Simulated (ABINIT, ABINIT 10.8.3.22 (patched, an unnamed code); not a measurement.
# KMgH3 (Pm-3m): G0W0 on several meshes in ABINIT

Wanted: mesh dependence and cost of G0W0 for KMgH3 (Pm-3m).

Method: LDA and many-body steps on it, plane waves, in ABINIT 10.8.3.22 (patched build).

### Step 1. Starting point

Symmetry: Pm-3m, No. 221, cubic system. Conventional cell: a = 4.025 Å, b = 4.025 Å, c = 4.025 Å, α = 90.00°, β = 90.00°, γ = 90.00°. K has 12 H at 2.85 Å nearest. Nearest to Mg lie 6 H at 2.01 Å. Nearest to H lie 2 Mg at 2.01 Å and 8 H at 2.85 Å and 4 K at 2.85 Å. Farther neighbours are not listed.

The cell and positions come from the Crystallography Open Database and are kept as given unless a step says otherwise.

### Step 2. Empty states on the mesh, 2×2×2 mesh, 126 bands

This step: ABINIT 10.8.3.22 (patched build); DFT, LDA, plane waves, norm-conserving pseudopotentials.

The sums over transitions need many empty states on a uniform mesh; this step solves for them.

The input, run.abi:

```
acell 3*1.0 Angstrom
rprim 
  4.025000000000 0.000000000000 0.000000000000
  0.000000000000 4.025000000000 0.000000000000
  0.000000000000 0.000000000000 4.025000000000
ntypat 3
znucl 19 12 1
natom 5
typat 1 2 3 3 3
xred 
  0.000000000000 0.000000000000 0.000000000000
  0.500000000000 0.500000000000 0.500000000000
  0.000000000000 0.500000000000 0.500000000000
  0.500000000000 0.000000000000 0.500000000000
  0.500000000000 0.500000000000 0.000000000000
pp_dirpath "pseudos"
pseudos "K.upf, Mg.upf, H.upf"
ecut 38
ngkpt 2 2 2
nshiftk 1
shiftk 0 0 0
kptopt 1
chksymbreak 0
iscf -2
irdden 1
istwfk *1
nband 126
nbdbuf 10
tolwfr 1e-09
nstep 60
prtvol 0
indata_prefix "in"
outdata_prefix "out"
tmpdata_prefix "tmp"
```

The run is started by

```sh
$ abinit run.abi > log
```

Numbers of over 12 decimals in the logs are rounded to 6 here.

The program printed:

```text
.Version 10.8.3.22 of ABINIT. v10.8.2 released Aug 2026.

 Symmetries : space group Pm -3 m (#221); Bravais cP (primitive cubic)
[... echo of the input left out ...]
== DATASET  1 ==================================================================
-   mpi_nproc: 1, omp_nthreads: -1 (-1 if OMP is not activated)

--- !DatasetInfo
iteration_state: {dtset: 1, }
dimensions: {natom: 5, nkpt: 4, mband: 126, nsppol: 1, nspinor: 1, nspden: 1, mpw: 4950, }
cutoff_energies: {ecut:  38.0, pawecutdg:  -1.0, }
[...]
2.64519    2.64519    2.67729    2.67729    2.71196    2.71196    2.71196    2.75776
   2.75776    2.75776    2.77217    2.79156    2.79156    2.87155    2.87156    2.87156
   2.90677    2.90679    2.90702    2.91785    2.94454    2.94626
 prteigrs : prtvol=0 or 1, do not print more k-points.

== END DATASET(S) ==============================================================
================================================================================

 -outvars: echo values of variables after computation  --------
            nband         126
             nkpt           4
          spgroup         221
 [... the other variables as echoed above ...]

 Calculation completed.
```

Wall time 64 s (1 MPI rank of Arm Neoverse V1, shared host); peak memory 0.11 GiB.

This step gave:

```yaml
gap: 2.048 eV
k_of_the_valence_top: 0.5, 0, 0
k_of_the_conduction_bottom: 0.5, 0.5, 0.5
least_direct_gap: 4.216 eV
k_points_computed: 4
lowest_point_of_the_top_converged_band_above_the_valence_top: 70.7572 eV
```

On this mesh the gap is 2.048 eV.

The density comes from a self-consistent run that is not shown.

### Step 3. Screening, 2×2×2 mesh, 54 bands, screening to 114.3 eV

The RPA dielectric matrix is built and inverted for each q.

This step: RPA screening on LDA, plane waves, norm-conserving pseudopotentials.

Changes to run.abi since step 2:

```diff
@@ -23,10 +23,11 @@
 chksymbreak 0
-iscf -2
-irdden 1
 istwfk *1
-nband 126
-nbdbuf 10
-tolwfr 1e-09
-nstep 60
-prtvol 0
+occopt 1
+irdwfk 1
+optdriver 3
+nband 54
+ecuteps 4.2
+inclvkb 2
+awtr 1
+symchi 1
 indata_prefix "in"
```

The run is started by

```sh
$ abinit run.abi > log
```

The program printed:

```text
.Version 10.8.3.22 of ABINIT. v10.8.2 released Aug 2026.

 Symmetries : space group Pm -3 m (#221); Bravais cP (primitive cubic)
[... echo of the input left out ...]
== DATASET  1 ==================================================================
-   mpi_nproc: 1, omp_nthreads: -1 (-1 if OMP is not activated)

--- !DatasetInfo
iteration_state: {dtset: 1, }
dimensions: {natom: 5, nkpt: 4, mband: 54, nsppol: 1, nspinor: 1, nspden: 1, mpw: 4950, }
cutoff_energies: {ecut:  38.0, pawecutdg:  -1.0, }
electrons: {nelect:   2.20000000E+01, charge:   0.00000000E+00, occopt:   1.00000000E+00, tsmear:   1.00000000E-02, }

 SCREENING: Calculation of the susceptibility and dielectric matrices

 Based on a program developped by R.W. Godby, V. Olevano, G. Onida, and L. Reining.
 Incorporated in ABINIT by V. Olevano, G.-M. Rignanese, and M. Torrent.
.Using double precision arithmetic ; gwpc =  8

[... cell and pseudopotentials left out ...]
--------------------------------------------------------------------------------

 ==== K-mesh for the wavefunctions ====
 Number of points in the irreducible wedge :     4
[... list of points left out ...]
 Together with 48 symmetry operations and time-reversal symmetry
 yields     8 points in the full Brillouin Zone.

 ==== Q-mesh for the screening function ====
 Number of points in the irreducible wedge :     4
[... list of points left out ...]
 Together with 48 symmetry operations and time-reversal symmetry
 yields     8 points in the full Brillouin Zone.

 setmesh: FFT mesh size selected  =    27x   27x   27
          total number of points  =        19683

 vcoul_init : cutoff-mode = AUXILIARY_FUNCTION
 q-points for optical limit:   1
     1)      0.000010    0.000020    0.000030

- screening: taking advantage of time-reversal symmetry
- Maximum band index for partially occupied states nbvw = 11
- Remaining bands to be divided among processors   nbcw = 43
- Number of bands treated by each node ~43

 Number of electrons calculated from density =   22.0000; Expected =   22.0000
 average of density, n =  0.049995
 r_s =    1.6839
 omega_plasma =   21.5685 [eV]

 calculating chi0 at frequencies [eV] :
  1    0.000000E+00    0.000000E+00
  2    0.000000E+00    2.156849E+01

--------------------------------------------------------------------------------
  q-point number  1        q = ( 0.000000, 0.000000, 0.000000) [r.l.u.]
--------------------------------------------------------------------------------
[... chi0 elements left out ...]
 For q-point:  0.000010 0.000020 0.000030
  dielectric constant =   4.3774
  dielectric constant without local fields =   4.9156

  Average fulfillment of the sum rule on Im[epsilon] for q-point    1 :     44.37  [%]
[... wings left out ...]
  q-point number  2        q = ( 0.500000, 0.000000, 0.000000) [r.l.u.]
--------------------------------------------------------------------------------
[... chi0 elements left out ...]
  Average fulfillment of the sum rule on Im[epsilon] for q-point    2 :     51.36  [%]

 [... 2 further q-points ...]
```

It took 8.2 s on 1 MPI rank; peak memory 0.17 GiB.

Numbers from this step:

| Quantity | Value |
| --- | --- |
| ε∞ with local fields, on this mesh, along the program's q direction | 4.377 |
| the same without local fields | 4.916 |
| plasma frequency | 21.57 eV |
| plane waves in the screening matrix | 179 |

Local fields lower ε∞ by 11 %. On a Γ-centred mesh this coarse the value itself is usually too large, while a short band sum pulls it down.

### Step 4. 2×2×2

The self-energy is evaluated for the states that the input lists, and the levels follow from it, in one-shot runs by the linearised quasiparticle equation.

This step: G0W0 on LDA, plane waves, norm-conserving pseudopotentials.

Changes to run.abi since step 3:

```diff
@@ -26,8 +26,19 @@
 irdwfk 1
-optdriver 3
+optdriver 4
 nband 54
+gwcalctyp 0
+ecutsigx 38
+symsigma 1
+nkptgw 3
+kptgw 
+  0.5000000000 0.0000000000 0.0000000000
+  0.5000000000 0.5000000000 0.5000000000
+  0.0000000000 0.0000000000 0.0000000000
+bdgw 
+  10 13
+  9 15
+  10 14
 ecuteps 4.2
-inclvkb 2
-awtr 1
-symchi 1
+irdscr 1
+ppmodel 1
 indata_prefix "in"
```

The run is started by

```sh
$ abinit run.abi > log
```

The program printed:

```text
.Version 10.8.3.22 of ABINIT. v10.8.2 released Aug 2026.

 Symmetries : space group Pm -3 m (#221); Bravais cP (primitive cubic)
[... echo of the input left out ...]
== DATASET  1 ==================================================================
-   mpi_nproc: 1, omp_nthreads: -1 (-1 if OMP is not activated)

--- !DatasetInfo
iteration_state: {dtset: 1, }
dimensions: {natom: 5, nkpt: 4, mband: 54, nsppol: 1, nspinor: 1, nspden: 1, mpw: 4950, }
cutoff_energies: {ecut:  38.0, pawecutdg:  -1.0, }
electrons: {nelect:   2.20000000E+01, charge:   0.00000000E+00, occopt:   1.00000000E+00, tsmear:   1.00000000E-02, }

 SIGMA: Calculation of the GW corrections

 Based on a program developped by R.W. Godby, V. Olevano, G. Onida, and L. Reining.
 Incorporated in ABINIT by V. Olevano, G.-M. Rignanese, and M. Torrent.
.Using double precision arithmetic ; gwpc =  8

[... cell and pseudopotentials left out ...]
--------------------------------------------------------------------------------

 ==== K-mesh for the wavefunctions ====
 Number of points in the irreducible wedge :     4
[... list of points left out ...]
 Together with 48 symmetry operations and time-reversal symmetry
 yields     8 points in the full Brillouin Zone.

 ==== Q-mesh for screening function ====
 Number of points in the irreducible wedge :     4
[... list of points left out ...]
 Together with 48 symmetry operations and time-reversal symmetry
 yields     8 points in the full Brillouin Zone.

 vcoul_init : cutoff-mode = AUXILIARY_FUNCTION
 q-points for optical limit:   1
     1)      0.000010    0.000020    0.000030
 setmesh: FFT mesh size selected  =    45x   45x   45
          total number of points  =        91125

 Number of electrons calculated from density =   22.0000; Expected =   22.0000
 average of density, n =  0.049995
 r_s =    1.6839
 omega_plasma =   21.5685 [eV]

 === KS Band Gaps ===
  >>>> For spin  1
   Minimum direct gap =   4.2158 [eV], located at k-point      :   0.5000  0.5000  0.5000
   Fundamental gap    =   2.0485 [eV], Top of valence bands at :   0.5000  0.0000  0.0000
                                       Bottom of conduction at :   0.5000  0.5000  0.5000
 SIGMA fundamental parameters:
 PLASMON POLE MODEL  1
 number of plane-waves for SigmaX                 4945
 number of plane-waves for SigmaC and W            179
 number of plane-waves for wavefunctions          4945
 number of bands                                    54
 number of independent spin polarizations            1
 number of spinorial components                      1
 number of k-points in IBZ                           4
 number of q-points in IBZ                           4
 number of symmetry operations                      48
 number of k-points in BZ                            8
 number of q-points in BZ                            8
 number of frequencies for dSigma/dE                 9
 frequency step for dSigma/dE [eV]                0.25
 number of omega for Sigma on real axis              0
 max omega for Sigma on real axis  [eV]           0.00
 zcut for avoiding poles [eV]                     0.10

 EPSILON^-1 parameters (SCR file):
 dimension of the eps^-1 matrix on file            179
 dimension of the eps^-1 matrix used               179
 number of plane-waves for wavefunctions          4945
 number of bands                                    54
 number of q-points in IBZ                           4
 number of frequencies                               2
 number of real frequencies                          1
 number of imag frequencies                          1

 matrix elements of self-energy operator (all in [eV])

 Perturbative Calculation

--- !SelfEnergy_ee
iteration_state: {dtset: 1, }
kpoint     : [   0.500,    0.000,    0.000, ]
spin       : 1
KS_gap     :    5.054
QP_gap     :    7.492
Delta_QP_KS:    2.437
data: !SigmaeeData |
     Band     E0 <VxcDFT>   SigX SigC(E0)      Z dSigC/dE  Sig(E)    E-E0       E
       10  -1.018 -10.065 -13.670   2.441   0.779  -0.284 -10.972  -0.907  -1.925
       11   1.864 -11.059 -14.320   2.148   0.786  -0.272 -11.934  -0.875   0.989
       12   6.918  -9.618  -4.223  -3.482   0.817  -0.224  -8.056   1.562   8.481
       13   6.918  -9.618  -4.223  -3.482   0.817  -0.224  -8.056   1.562   8.481

--- !SelfEnergy_ee
iteration_state: {dtset: 1, }
kpoint     : [   0.500,    0.500,    0.500, ]
spin       : 1
KS_gap     :    4.216
QP_gap     :    6.400
Delta_QP_KS:    2.184
data: !SigmaeeData |
     Band     E0 <VxcDFT>   SigX SigC(E0)      Z dSigC/dE  Sig(E)    E-E0       E
        9  -0.303 -10.514 -14.164   2.443   0.775  -0.290 -11.450  -0.936  -1.240
       10  -0.303 -10.514 -14.164   2.443   0.775  -0.290 -11.450  -0.936  -1.240
[...]
--- !SelfEnergy_ee
iteration_state: {dtset: 1, }
kpoint     : [   0.000,    0.000,    0.000, ]
spin       : 1
KS_gap     :    5.981
QP_gap     :    8.115
Delta_QP_KS:    2.134
data: !SigmaeeData |
     Band     E0 <VxcDFT>   SigX SigC(E0)      Z dSigC/dE  Sig(E)    E-E0       E
[...]
12   7.350  -9.313  -4.160  -3.557   0.814  -0.229  -8.014   1.298   8.649
       13   7.350  -9.313  -4.160  -3.557   0.814  -0.229  -8.014   1.298   8.649
       14   7.350  -9.313  -4.160  -3.557   0.814  -0.229  -8.014   1.298   8.649

== END DATASET(S) ==============================================================
================================================================================

 -outvars: echo values of variables after computation  --------
           etotal      0.0000000000E+00
            nband          54
             nkpt           4
          spgroup         221
 [... the other variables as echoed above ...]

 Calculation completed.
```

It took 10 s on 1 MPI rank; peak memory 0.21 GiB.

Numbers from this step:

```
G0W0 gap on the points computed              : 4.172 eV
starting gap on the mesh                     : 2.048 eV
k of the valence top                         : 0.5, 0, 0
k of the conduction bottom                   : 0.5, 0.5, 0.5
Z at the valence top                         : 0.786
Z at the conduction bottom                   : 0.818
least direct G0W0 gap on the computed points : 6.401 eV
```

The gap on the mesh goes from 2.05 eV to 4.17 eV, a correction of +2.12 eV.

### Step 5. Empty states on the mesh, 4×4×4 mesh, 58 bands

This step: DFT, LDA, plane waves, norm-conserving pseudopotentials.

Changes to run.abi since step 4:

```diff
@@ -18,3 +18,3 @@
 ecut 38
-ngkpt 2 2 2
+ngkpt 4 4 4
 nshiftk 1
@@ -23,22 +23,10 @@
 chksymbreak 0
+iscf -2
+irdden 1
 istwfk *1
-occopt 1
-irdwfk 1
-optdriver 4
-nband 54
-gwcalctyp 0
-ecutsigx 38
-symsigma 1
-nkptgw 3
-kptgw 
-  0.5000000000 0.0000000000 0.0000000000
-  0.5000000000 0.5000000000 0.5000000000
-  0.0000000000 0.0000000000 0.0000000000
-bdgw 
-  10 13
-  9 15
-  10 14
-ecuteps 4.2
-irdscr 1
-ppmodel 1
+nband 58
+nbdbuf 4
+tolwfr 1e-09
+nstep 60
+prtvol 0
 indata_prefix "in"
```

The run is started by

```sh
$ abinit run.abi > log
```

The program printed:

```text
.Version 10.8.3.22 of ABINIT. v10.8.2 released Aug 2026.

 Symmetries : space group Pm -3 m (#221); Bravais cP (primitive cubic)
[... echo of the input left out ...]
== DATASET  1 ==================================================================
-   mpi_nproc: 1, omp_nthreads: -1 (-1 if OMP is not activated)

--- !DatasetInfo
iteration_state: {dtset: 1, }
dimensions: {natom: 5, nkpt: 10, mband: 58, nsppol: 1, nspinor: 1, nspden: 1, mpw: 4956, }
cutoff_energies: {ecut:  38.0, pawecutdg:  -1.0, }
[...]
1.11668    1.22703    1.23724    1.23724    1.23724    1.35418    1.35418    1.38928
   1.44863    1.44863    1.44863    1.48357    1.48357    1.48357    1.49035    1.49035
   1.49035    1.58270
 prteigrs : prtvol=0 or 1, do not print more k-points.

== END DATASET(S) ==============================================================
================================================================================

 -outvars: echo values of variables after computation  --------
            nband          58
             nkpt          10
          spgroup         221
 [... the other variables as echoed above ...]

 Calculation completed.
```

It took 50 s on 1 MPI rank; peak memory 0.11 GiB.

This step gave:

- gap: 2.048 eV
- k of the valence top: 0.5, 0, 0
- k of the conduction bottom: 0.5, 0.5, 0.5
- least direct gap: 4.216 eV
- k points computed: 10
- lowest point of the top converged band, above the valence top: 36.30 eV

On this mesh the gap is 2.048 eV.

(Part 1 of 2 ends here.)

[Paths, hosts, dates, memory and timing lines, banners, echoed tables and standing remarks are left out of the program output.]

[Logs are printed without paths, hosts, clocks, repeated set-up lines and the standing remarks that a program may print on its own settings, such as how far it seeks lower states.]

[Runs of the session that timed out or met a known fault of the program may be left out.]

[Hosts, paths, dates, database ids (printed as entryN), source tags and the programs' standing remarks are cut or masked in the printed files.]

[G0W0 gaps are taken among the corrected bands and points alone; a level outside them can change the order at an edge.]

[Where the unnamed code stands beside ABINIT at settings called matched, ABINIT's density can come from a denser mesh and the files from another edition; pairs whose starting gaps differed by over 0.03 eV were left out, so agreement reads better than it is.]
